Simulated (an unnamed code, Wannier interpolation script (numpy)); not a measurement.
# Strain and the Hall conductivities of LaSe

Aim: follow the Hall conductivities of LaSe as the cell is strained.

Method: PBEsol, plane waves, spinors with spin–orbit coupling; Wannier interpolation on the unnamed code's states.

## Step 1: The starting structure

Symmetry: Fm-3m, No. 225, cubic system. Conventional cell: a = 6.060 Å, b = 6.060 Å, c = 6.060 Å, α = 90.00°, β = 90.00°, γ = 90.00°. Nearest to La lie 6 Se at 3.03 Å. Nearest to Se lie 6 La at 3.03 Å. Farther neighbours and most contacts between anions are not listed.

The cell is taken from the Crystallography Open Database. 

## Step 2: SCF on spinors, the unnamed code

Without spin–orbit coupling the spin Hall conductivity of a non-magnetic crystal vanishes, so the run uses two-component states. It also sets the energy scale for the windows of the Wannier step. A path through the zone is solved too, as a test for the model.

Contents of input.yaml:

```yaml
crystal:
  lattice:
    - [0.0, 3.03, 3.03]
    - [3.03, 0.0, 3.03]
    - [3.03, 3.03, 0.0]
  atoms:
    - { symbol: La, position: [0.0, 0.0, 0.0] }
    - { symbol: Se, position: [0.5, 0.5, 0.5] }
kpoints:
  mp_grid: { grid: [6, 6, 6] }
  band_path:
    path:
      - [0.0, 0.0, 0.0]
      - [0.5, 0.0, 0.5]
      - [0.625, 0.25, 0.625]
      - [0.375, 0.375, 0.75]
      - [0.0, 0.0, 0.0]
      - [0.5, 0.5, 0.5]
    npoints: 15
scf:
  occupations: { method: fermi_dirac, width: 0.05 }
  n_extra_bands: 27
  max_iter: 120
hamiltonian:
  xc: pbesol
magnetization:
  noncollinear: true
  spin_orbit: true
output:
  write_bands: true
  eigenvalues: true
checkpoint:
  write: ck
```

Command:

```console
$ dft run input.yaml --threads 4 --pin off --max-ram 9216MiB --backend cpu --events-out ev --progress --plain --runs-dir out
```

Numbers of over 12 decimals in the logs are rounded to 6 here.

The program printed:

```text
scf.n_extra_bands = 27 over 27 filled bands (N_el = 27.0): the run solves 54 bands
Engine: dft, x86_64-unknown-linux-gnu
Pseudopotentials: kind: paw_fr
Pseudopotential: La, paw_fr, valence charge 11, recommended cutoff 420 eV (normal), La.paw#standard-fr
Pseudopotential: Se, paw_fr, valence charge 16, recommended cutoff 420 eV (normal), Se.paw#standard-fr
Functional definition: PBEsol
[...]
k-point 0: bands = [... 23 lower, 9.2663, 9.2663, 9.2663, 12.1110, 12.1110, 12.1110, 12.1110, 12.2018, ... 23 higher]
  k-point 1: bands = [... 23 lower, 8.5449, 8.7118, 8.7118, 12.1063, 12.1063, 12.4740, 12.4740, 12.5182, ... 23 higher]
  k-point 2: bands = [... 23 lower, 7.7882, 7.9564, 7.9564, 12.4984, 12.4984, 13.1260, 13.1260, 13.1593, ... 23 higher]
  k-point 15: bands = [... 23 lower, 8.3016, 8.5166, 8.5166, 11.5233, 11.5233, 13.1600, 13.1600, 13.4510, ... 23 higher]
[key lines of the parts left out:]
SCF converged after 9 iterations
Magnetization: |M| = 0.0000 μB,  M = (+0.0000, +0.0000, +0.0000) μB
Free energy (F): -11594.927360 eV
Fermi energy:    12.121692 eV
```

Run time: 7.9 s. Hardware: 4 threads of Intel Xeon Platinum 8488C (Sapphire Rapids), shared host; peak memory 0.69 GiB; 28 s of CPU time.

Numbers from this step:

```
Fermi energy : 12.12 eV
```

The run, held to time reversal, converged; its Fermi energy lies at 12.12 eV on this program's zero.

## Step 3: Overlaps and projections

The dense sums are done on a tight-binding model made from this coarse mesh. The frozen window covers the Fermi energy, where the model has to be best; the outer window reaches high to give the trial orbitals states to project on.

Trial orbitals: La 6s, La 5d, La 4f, Se 4s and Se 4p (34 spinor functions). The windows are counted from the Fermi energy of the run before: outer to 12.2 eV above it, frozen to 1.9 eV.

input.yaml, the sections that differ from step 2:

```yaml
kpoints:
  mp_grid: { grid: [6, 6, 6] }
checkpoint:
  read: ck
output:
  wannier:
    kmesh: [4, 4, 4]
    projections:
      - { species: La, l: s, shell: 6 }
      - { species: La, l: d, shell: 5 }
      - { species: La, l: f, shell: 4 }
      - { species: Se, l: s, shell: 4 }
      - { species: Se, l: p, shell: 4 }
    seedname: w
    disentanglement:
      window: [-2.23, 24.27]
      frozen_window: [-2.23, 14.01]
      conv_tol: 1.0e-07
      mix: 1.0
    minimise: true
    conv_tol: 1.0e-05
    max_iter: 1500
    write_tb: true
# crystal, scf, hamiltonian, magnetization: as in step 2
```

The program printed:

```text
La: projections on atomic orbitals take those of the free atom [Kr 4d10] 4f0 5s2 5p6 5d1 6s2, of charge +0.00 (hamiltonian.pseudopotentials.projection_atoms); the dataset's partial waves leave at most 8.5e-6 of an orbital's norm unspanned inside its sphere
[...]
Crystal: 2 atoms, lattice volume = 55.636 Å³
Basis set: ecut = 420 eV, 1067 PW (Γ)
[...]
WARN: <dir> 558 periodic images of 530 elements of H(R) lie 4.88e-4 to 1.95e-3 Å beyond their element's nearest image, near the 9.77e-4 Å window within which an element is shared among its images; whether they share it moves the interpolated H(k) by 8.1e-2 eV (Frobenius norm, root mean square over the Brillouin zone); at the model's own mesh points H(k) does not change
[key lines of the parts left out:]
SCF converged after 2 iterations
Magnetization: |M| = 0.0000 μB,  M = (+0.0000, +0.0000, +0.0000) μB
Free energy (F): -11594.927360 eV
Fermi energy:    12.121714 eV
```

The job ended after 15 s (4 threads; peak memory 0.72 GiB; 46 s of CPU time).

Read from the output:

```yaml
gauge_invariant_spread: 42.39 Å²
total_spread: 50.12 Å²
line_searches_of_the_spread: 54
subspace_iterations: 22
mean_miss_of_frozen_states_between_mesh_points: 0.003571 eV
```

## Step 4: Interpolation on dense meshes

The spin Berry curvature peaks sharply where spin–orbit coupling splits states near the Fermi energy, so the sum is repeated on finer meshes, and a temperature smooths the occupation step.

A script picks the subspace from the projections, lowers the spread by a short descent, and takes spin and orbital operators from the orthonormalised projections. Pairs of states closer than 0.02 eV are damped in the spin and orbital sums (the key broadening serves the optics alone). Meshes are rounded to multiples of the Wannier mesh, and the results are averaged over the point group, which imposes its zeros and equalities. The tops of the windows are set anew from the energies on the Wannier mesh. 

Contents of berry.in:

```
seed = w
model = projections
fermi_energy = 12.12169
temperature = 300
threads = 4
electrons = 9
meshes = 28 28 28  60 60 60  88 88 88
reduce_mesh = true
outer_window = -2.23 23.83
frozen_window = -2.23 14.26
subspace_iterations = 15
spread_steps = 150
start = atomic
broadening = 0.1
bands_file = bands.tsv
path = 0 0 0  0.5 0 0.5  0.625 0.25 0.625  0.375 0.375 0.75  0 0 0  0.5 0.5 0.5
check_window = 1.5
```

Command:

```console
$ python berry.py berry.in
```

The program printed:

```text
Wannier interpolation of Berry-phase quantities

 bands 64, functions 34, k-points 64 (4 4 4), neighbours 8
 states in the outer window: 36 to 44; frozen: 22 to 28
 subspace: Omega_I = 47.7195 A^2 after 15 iterations; least singular value of the projections 3.18e-01; spread descent 22 steps; share on the trial orbitals 0.9924
 total spread 60.2908 A^2
   n      centre (A)                     spread (A^2)
   1    0.0000    0.0000    0.0000     4.7099
   2    0.0000    0.0000    0.0000     4.7099
   3    0.0000    0.0000    0.0000     2.3292
   4    0.0000    0.0000    0.0000     2.3292
   5    0.0000    0.0000    0.0000     2.7210
   6    0.0000    0.0000    0.0000     2.7210
[...]
sums are averaged over 96 operations of the point group (48 with time reversal)
 Fermi level of the model for 9 electrons at 300 K: 11.9932 eV (-129 meV from the typed one)

 bands on the path within 1.5 eV of the Fermi level: miss against the run's own, r.m.s. 51.8 meV, largest 206 meV (1140 levels)
 model ready after 9 s

 anomalous Hall conductivity at the Fermi level (S/cm)
   mesh            T = 0: yz          zx          xy    |  T: yz          zx          xy       seconds   points summed
   28   28   28          0.0         0.0         0.0  |         0.0         0.0         0.0      24.5     21952
   60   60   60          0.0         0.0         0.0  |         0.0         0.0         0.0       8.9      7680
   88   88   88          0.0         0.0         0.0  |         0.0         0.0         0.0      17.4     20992
 mesh 28 28 28: spin Hall z:xy x:yz y:zx     -38.8     -38.8     -38.8; orbital     472.1     472.1     472.1; Nernst   0.000   0.000   0.000
 mesh 60 60 60: spin Hall z:xy x:yz y:zx     -38.8     -38.8     -38.8; orbital     472.2     472.2     472.2; Nernst   0.000   0.000   0.000
 mesh 88 88 88: spin Hall z:xy x:yz y:zx     -38.7     -38.7     -38.7; orbital     472.2     472.2     472.2; Nernst   0.000   0.000   0.000
 largest part removed by the averaging on the shifted mesh 28 28 28 (noise of model and mesh): ahc 0, shc 0, ohc 1

 at the Fermi level, T = 300 K: states below 8.999, density of states 1.204 /eV a cell
[...]
plasma energies xx yy zz (eV):    5.666    5.666    5.666
[...]
spin Hall conductivity ((hbar/e) S/cm); rows current, columns field
   x         0.0        0.0        0.0
             0.0        0.0      -38.7
             0.0       38.7        0.0
   y         0.0        0.0       38.7
             0.0        0.0        0.0
           -38.7        0.0        0.0
   z         0.0      -38.7        0.0
            38.7        0.0        0.0
             0.0        0.0        0.0
 orbital (atom-centred) Hall conductivity ((hbar/e) S/cm); rows current, columns field
   x         0.0        0.0        0.0
             0.0        0.0      472.2
             0.0     -472.2        0.0
   y         0.0        0.0     -472.2
             0.0        0.0        0.0
           472.2        0.0        0.0
   z         0.0      472.2        0.0
          -472.2        0.0        0.0
             0.0        0.0        0.0
[...]
done after 60 s
```

The job ended after 61 s (4 threads; peak memory 0.34 GiB; 3.4 min of CPU time).

The model misses the run's bands near the Fermi energy by more than 50 meV r.m.s. or 400 meV, so its sums are not taken as properties.

Numbers from this step:

```
least singular value of the projections            : 0.3176
miss along the path near the Fermi energy, r.m.s.  : 0.05176 eV
miss along the path near the Fermi energy, largest : 0.2056 eV
```

## Step 5: SCF on spinors, the unnamed code

The cell is changed (axial strain -0.040, counted from the unstrained cell), and the chain is run anew.

The cell differs from the one that the last finished run ended in (a 4.285 → 4.246 Å, b 4.285 → 4.246 Å, c 4.285 → 4.373 Å, α 60.0 → 59.0°, β 60.0 → 59.0°, γ 60.0 → 62.0°).

input.yaml, the sections that differ from step 3:

```yaml
crystal:
  lattice:
    - [0.0, 3.0924808, 2.9088]
    - [3.0924808, 0.0, 2.9088]
    - [3.0924808, 3.0924808, 0.0]
  atoms:
    - { symbol: La, position: [0.0, 0.0, 0.0] }
    - { symbol: Se, position: [0.5, 0.5, 0.5] }
kpoints:
  mp_grid: { grid: [6, 6, 6] }
  band_path:
    path:
      - [0.0, 0.0, 0.0]
      - [0.0, 0.5, 0.5]
      - [0.25, 0.75, 0.5]
      - [0.0, 0.5, 0.0]
      - [0.0, 0.0, 0.0]
      - [0.5, 0.5, 0.0]
    npoints: 15
output:
  write_bands: true
  eigenvalues: true
checkpoint:
  write: ck
# scf, hamiltonian, magnetization: as in step 3
```

Command:

```console
$ dft run input.yaml --threads 4 --pin off --max-ram 9216MiB --backend cpu --events-out ev --progress --plain --runs-dir out
```

The program printed:

```text
[...]
Crystal: 2 atoms, lattice volume = 55.636 Å³
Basis set: ecut = 420 eV, 1081 PW (Γ)
Bands: 54, of which v1, the nominal top of the filled ones, is band 27 counted from 1 (26 counted from 0)
Symmetry: 16 space group operations + 16 with time reversal
[...]
k-points: 30 of 216
Projection manifold: j_resolved (fully-relativistic pseudo-atomic orbitals)
[...]
k-point 0: bands = [... 23 lower, 9.1761, 9.3958, 9.3958, 11.9550, 11.9550, 12.0106, 12.0106, 12.4913, ... 23 higher]
  k-point 1: bands = [... 23 lower, 8.5292, 8.7372, 8.7372, 12.0814, 12.0814, 12.3867, 12.3867, 12.6552, ... 23 higher]
  k-point 2: bands = [... 23 lower, 7.7738, 7.9415, 7.9415, 12.5100, 12.5100, 13.1186, 13.1186, 13.1960, ... 23 higher]
  k-point 29: bands = [... 23 lower, 8.6887, 9.0245, 9.0245, 10.2304, 10.2304, 13.4136, 13.4136, 13.4565, ... 23 higher]
[key lines of the parts left out:]
SCF converged after 9 iterations
Magnetization: |M| = 0.0000 μB,  M = (+0.0000, +0.0000, +0.0000) μB
Free energy (F): -11594.851369 eV
Fermi energy:    12.087528 eV
```

Wall time 8.8 s (4 threads); peak memory 0.72 GiB.

Read from the output:

* Fermi energy: 12.09 eV

The run, held to time reversal, converged; its Fermi energy lies at 12.09 eV on this program's zero.

## Step 6: Overlaps and projections

The Wannier step is made anew for this run.

Trial orbitals: La 6s, La 5d, La 4f, Se 4s and Se 4p (34 spinor functions). The windows are counted from the Fermi energy of the run before: outer to 13.0 eV above it, frozen to 2.0 eV.

input.yaml, the sections that differ from step 5:

```yaml
kpoints:
  mp_grid: { grid: [6, 6, 6] }
checkpoint:
  read: ck
output:
  wannier:
    kmesh: [4, 4, 4]
    projections:
      - { species: La, l: s, shell: 6 }
      - { species: La, l: d, shell: 5 }
      - { species: La, l: f, shell: 4 }
      - { species: Se, l: s, shell: 4 }
      - { species: Se, l: p, shell: 4 }
    seedname: w
    disentanglement:
      window: [-2.24, 25.13]
      frozen_window: [-2.24, 14.1]
      conv_tol: 1.0e-07
      mix: 0.5
    minimise: true
    conv_tol: 1.0e-05
    max_iter: 1500
    write_tb: true
# crystal, scf, hamiltonian, magnetization: as in step 5
```

The program printed:

```text
[...]
Crystal: 2 atoms, lattice volume = 55.636 Å³
Basis set: ecut = 420 eV, 1081 PW (Γ)
Bands: 54, of which v1, the nominal top of the filled ones, is band 27 counted from 1 (26 counted from 0)
Symmetry: 16 space group operations + 16 with time reversal
[...]
k-points: 30 of 216
Projection manifold: j_resolved (fully-relativistic pseudo-atomic orbitals)
[...]
k-point 0: bands = [... 23 lower, 9.1761, 9.3958, 9.3958, 11.9550, 11.9550, 12.0106, 12.0106, 12.4913, ... 23 higher]
  k-point 1: bands = [... 23 lower, 8.5292, 8.7372, 8.7372, 12.0814, 12.0814, 12.3867, 12.3867, 12.6552, ... 23 higher]
  k-point 2: bands = [... 23 lower, 7.7738, 7.9415, 7.9415, 12.5100, 12.5100, 13.1186, 13.1186, 13.1960, ... 23 higher]
  k-point 29: bands = [... 23 lower, 8.6887, 9.0245, 9.0245, 10.2304, 10.2304, 13.4136, 13.4136, 13.4565, ... 23 higher]
[...]
[key lines of the parts left out:]
SCF converged after 2 iterations
Magnetization: |M| = 0.0000 μB,  M = (+0.0000, +0.0000, +0.0000) μB
Free energy (F): -11594.851369 eV
Fermi energy:    12.087527 eV
```

Elapsed: 18 s, on 4 threads; peak memory 0.76 GiB; 55 s of CPU time.

Read from the output:

| Quantity | Value |
| --- | --- |
| gauge-invariant spread | 41.83 Å² |
| total spread | 49.49 Å² |
| line searches of the spread | 63 |
| subspace iterations | 22 |
| mean miss of frozen states between mesh points | 0.006610 eV |

## Step 7: Sums over the zone

The script again builds its own model from the overlaps and sums it.

Contents of berry.in:

```
seed = w
model = projections
fermi_energy = 12.08753
temperature = 300
threads = 4
electrons = 9
meshes = 20 20 20  40 40 40  60 60 60
reduce_mesh = true
outer_window = -2.24 24.17
frozen_window = -2.24 14.35
subspace_iterations = 15
spread_steps = 150
start = atomic
broadening = 0.2
bands_file = bands.tsv
path = 0 0 0  0 0.5 0.5  0.25 0.75 0.5  0 0.5 -0  0 0 0  0.5 0.5 0
check_window = 1.5
```

Command:

```console
$ python berry.py berry.in
```

The program printed:

```text
Wannier interpolation of Berry-phase quantities

 bands 66, functions 34, k-points 64 (4 4 4), neighbours 12
 states in the outer window: 36 to 46; frozen: 22 to 32
 subspace: Omega_I = 47.4739 A^2 after 15 iterations; least singular value of the projections 3.15e-01; spread descent 21 steps; share on the trial orbitals 0.9919
 total spread 60.1194 A^2
   n      centre (A)                     spread (A^2)
   1    0.0000    0.0000    0.0000     4.7391
   2    0.0000    0.0000    0.0000     4.7391
   3    0.0000    0.0000    0.0000     2.2875
   4    0.0000    0.0000    0.0000     2.2875
   5    0.0000    0.0000    0.0000     2.7184
   6    0.0000    0.0000    0.0000     2.7184
[...]
sums are averaged over 32 operations of the point group (16 with time reversal)
 Fermi level of the model for 9 electrons at 300 K: 11.9928 eV (-95 meV from the typed one)

 bands on the path within 1.5 eV of the Fermi level: miss against the run's own, r.m.s. 59.7 meV, largest 276 meV (1084 levels)
 model ready after 9 s

 anomalous Hall conductivity at the Fermi level (S/cm)
   mesh            T = 0: yz          zx          xy    |  T: yz          zx          xy       seconds   points summed
   20   20   20          0.0         0.0         0.0  |         0.0         0.0         0.0       8.8      8000
   40   40   40          0.0         0.0         0.0  |         0.0         0.0         0.0       5.4      6528
   60   60   60          0.0         0.0         0.0  |         0.0         0.0         0.0      17.1     18432
 mesh 20 20 20: spin Hall z:xy x:yz y:zx    -139.3     -34.3     -27.2; orbital     669.4     562.5     159.1; Nernst   0.000   0.000   0.000
 mesh 40 40 40: spin Hall z:xy x:yz y:zx    -142.5     -34.2     -26.8; orbital     673.7     562.2     153.7; Nernst   0.000   0.000   0.000
 mesh 60 60 60: spin Hall z:xy x:yz y:zx    -141.6     -34.1     -26.8; orbital     672.4     562.3     155.2; Nernst   0.000   0.000   0.000
 largest part removed by the averaging on the shifted mesh 20 20 20 (noise of model and mesh): ahc 0, shc 1, ohc 22

 at the Fermi level, T = 300 K: states below 8.999, density of states 1.186 /eV a cell
[...]
plasma energies xx yy zz (eV):    5.583    5.583    6.026
[...]
spin Hall conductivity ((hbar/e) S/cm); rows current, columns field
   x         0.0        0.0        0.0
             0.0        0.0      -34.1
             0.0       26.8        0.0
   y         0.0        0.0       34.1
             0.0        0.0        0.0
           -26.8        0.0        0.0
   z         0.0     -141.6        0.0
           141.6        0.0        0.0
             0.0        0.0        0.0
 orbital (atom-centred) Hall conductivity ((hbar/e) S/cm); rows current, columns field
   x         0.0        0.0        0.0
             0.0        0.0      562.3
             0.0     -155.2        0.0
   y         0.0        0.0     -562.3
             0.0        0.0        0.0
           155.2        0.0        0.0
   z         0.0      672.4        0.0
          -672.4        0.0        0.0
             0.0        0.0        0.0
[...]
done after 41 s
```

Run time: 41 s. Hardware: 4 threads; peak memory 0.33 GiB.

The model misses the run's bands near the Fermi energy by more than 50 meV r.m.s. or 400 meV, so its sums are not taken as properties.

Read from the output:

```yaml
least_singular_value_of_the_projections: 0.3153
miss_along_the_path_near_the_fermi_energy_r_m_s: 0.05966 eV
miss_along_the_path_near_the_fermi_energy_largest: 0.2758 eV
```

## Step 8: The state with spin–orbit coupling, the unnamed code

The cell is changed (volume strain +0.060, counted from the unstrained cell), and the chain is run anew.

The cell differs from the one that the last finished run ended in (a 4.246 → 4.369 Å, b 4.246 → 4.369 Å, α 59.0 → 60.0°, β 59.0 → 60.0°, γ 62.0 → 60.0°; other edges change by under 0.2 %).

input.yaml, the sections that differ from step 6:

```yaml
crystal:
  lattice:
    - [0.0, 3.08942685, 3.08942685]
    - [3.08942685, 0.0, 3.08942685]
    - [3.08942685, 3.08942685, 0.0]
  atoms:
    - { symbol: La, position: [0.0, 0.0, 0.0] }
    - { symbol: Se, position: [0.5, 0.5, 0.5] }
kpoints:
  mp_grid: { grid: [6, 6, 6] }
  band_path:
    path:
      - [0.0, 0.0, 0.0]
      - [0.5, 0.0, 0.5]
      - [0.625, 0.25, 0.625]
      - [0.375, 0.375, 0.75]
      - [0.0, 0.0, 0.0]
      - [0.5, 0.5, 0.5]
    npoints: 15
output:
  write_bands: true
  eigenvalues: true
checkpoint:
  write: ck
# scf, hamiltonian, magnetization: as in step 6
```

Command:

```console
$ dft run input.yaml --threads 4 --pin off --max-ram 9216MiB --backend cpu --events-out ev --progress --plain --runs-dir out
```

The program printed:

```text
[...]
Crystal: 2 atoms, lattice volume = 58.974 Å³
Basis set: ecut = 420 eV, 1139 PW (Γ)
Bands: 54, of which v1, the nominal top of the filled ones, is band 27 counted from 1 (26 counted from 0)
Symmetry: 48 space group operations + 48 with time reversal
[...]
k-points: 16 of 216
Projection manifold: j_resolved (fully-relativistic pseudo-atomic orbitals)
[...]
k-point 0: bands = [... 23 lower, 8.5108, 8.5108, 8.5108, 11.3723, 11.3723, 11.3723, 11.3723, 11.4637, ... 23 higher]
  k-point 1: bands = [... 23 lower, 7.8420, 8.0095, 8.0095, 11.3532, 11.3532, 11.7028, 11.7028, 11.7485, ... 23 higher]
  k-point 2: bands = [... 23 lower, 7.1469, 7.3145, 7.3145, 11.6957, 11.6957, 12.2502, 12.2502, 12.2852, ... 23 higher]
  k-point 15: bands = [... 23 lower, 7.5038, 7.7488, 7.7488, 10.8032, 10.8032, 12.2688, 12.2688, 12.4959, ... 23 higher]
[key lines of the parts left out:]
SCF converged after 10 iterations
Magnetization: |M| = 0.0000 μB,  M = (+0.0000, +0.0000, +0.0000) μB
Free energy (F): -11594.855634 eV
Fermi energy:    11.362495 eV
```

Wall time 12 s (4 threads); peak memory 0.69 GiB; 44 s of CPU time.

This step gave:

```
Fermi energy : 11.36 eV
```

The run, held to time reversal, converged; its Fermi energy lies at 11.36 eV on this program's zero.

(Part 1 of 2 ends here.)

[Logs and program files are shortened in this print: banners, set-up blocks, solver, clock and traceback lines can be left out without a mark of their own.]

[Logs are printed without paths, hosts, clocks, repeated set-up lines and the standing remarks that a program may print on its own settings, such as how far it seeks lower states.]

[Hosts, paths, dates, database ids (printed as entryN), source tags and the programs' standing remarks are cut or masked in the printed files.]

[Where a cell is said to come from a database of computed structures, the database is the Materials Project.]

[Lattice constants of own cells that a recipe calls measured were typed without a cited source.]
